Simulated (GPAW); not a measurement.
An input for GPAW 26.7.0 (SrGaSiH (P3m1)):

```python
import json
import numpy as np
from gpaw.mpi import world
from gpaw.response.g0w0 import G0W0

gw = G0W0('full.gpw',
    filename='gw',
    kpts=[0, 1, 4],
    bands=(7, 11),
    ecut=78,
    nbands=118,
    integrate_gamma='WS',
    frequencies={'type': 'nonlinear', 'domega0': 0.1, 'omega2': 15.0},
    eta=0.1,
    nblocksmax=True)
gw.calculate()
res = {mode: {k: v for k, v in r.items() if k != 'sigma_eskwn'}
       for mode, r in gw.all_results.items()}

if world.rank == 0:
    with open('result.json', 'w') as f:
        json.dump(res, f, default=lambda x: x.tolist())
```

```sh
mpirun -n 4 gpaw python run.py
```

The stored states that it reads are on a 3×3×2 mesh. Symmetry: P3m1, No. 156, trigonal system. Conventional cell: a = 4.188 Å, b = 4.188 Å, c = 5.003 Å, α = 90.00°, β = 90.00°, γ = 120.00°. Sr has 3 H at 2.47 Å and 3 Si at 3.28 Å and 3 Ga at 3.31 Å nearest. Ga has 1 H at 1.77 Å and 3 Si at 2.47 Å nearest. Nearest to Si lie 3 Ga at 2.47 Å and 3 Sr at 3.28 Å and 3 H at 3.33 Å. Nearest to H lie 1 Ga at 1.77 Å and 3 Sr at 2.47 Å. Farther neighbours are not listed.

**Question.** Estimate wall time and host memory on 4 MPI ranks of AMD EPYC 7R43, shared host.

It took 37 s; on shared hardware allow 18 s to 74 s. Peak host memory was 1.5 GiB.

The screening grows as filled bands × empty bands × pairs of k points, times the square of the screening basis for the matrix.

[Paths, hosts, dates, memory and timing lines, banners, echoed tables and standing remarks are left out of the program output.]

[Logs are printed without paths, hosts, clocks, repeated set-up lines and the standing remarks that a program may print on its own settings, such as how far it seeks lower states.]

[Runs of the session that timed out or met a known fault of the program may be left out.]

[Hosts, paths, dates, database ids (printed as entryN), source tags and the programs' standing remarks are cut or masked in the printed files.]
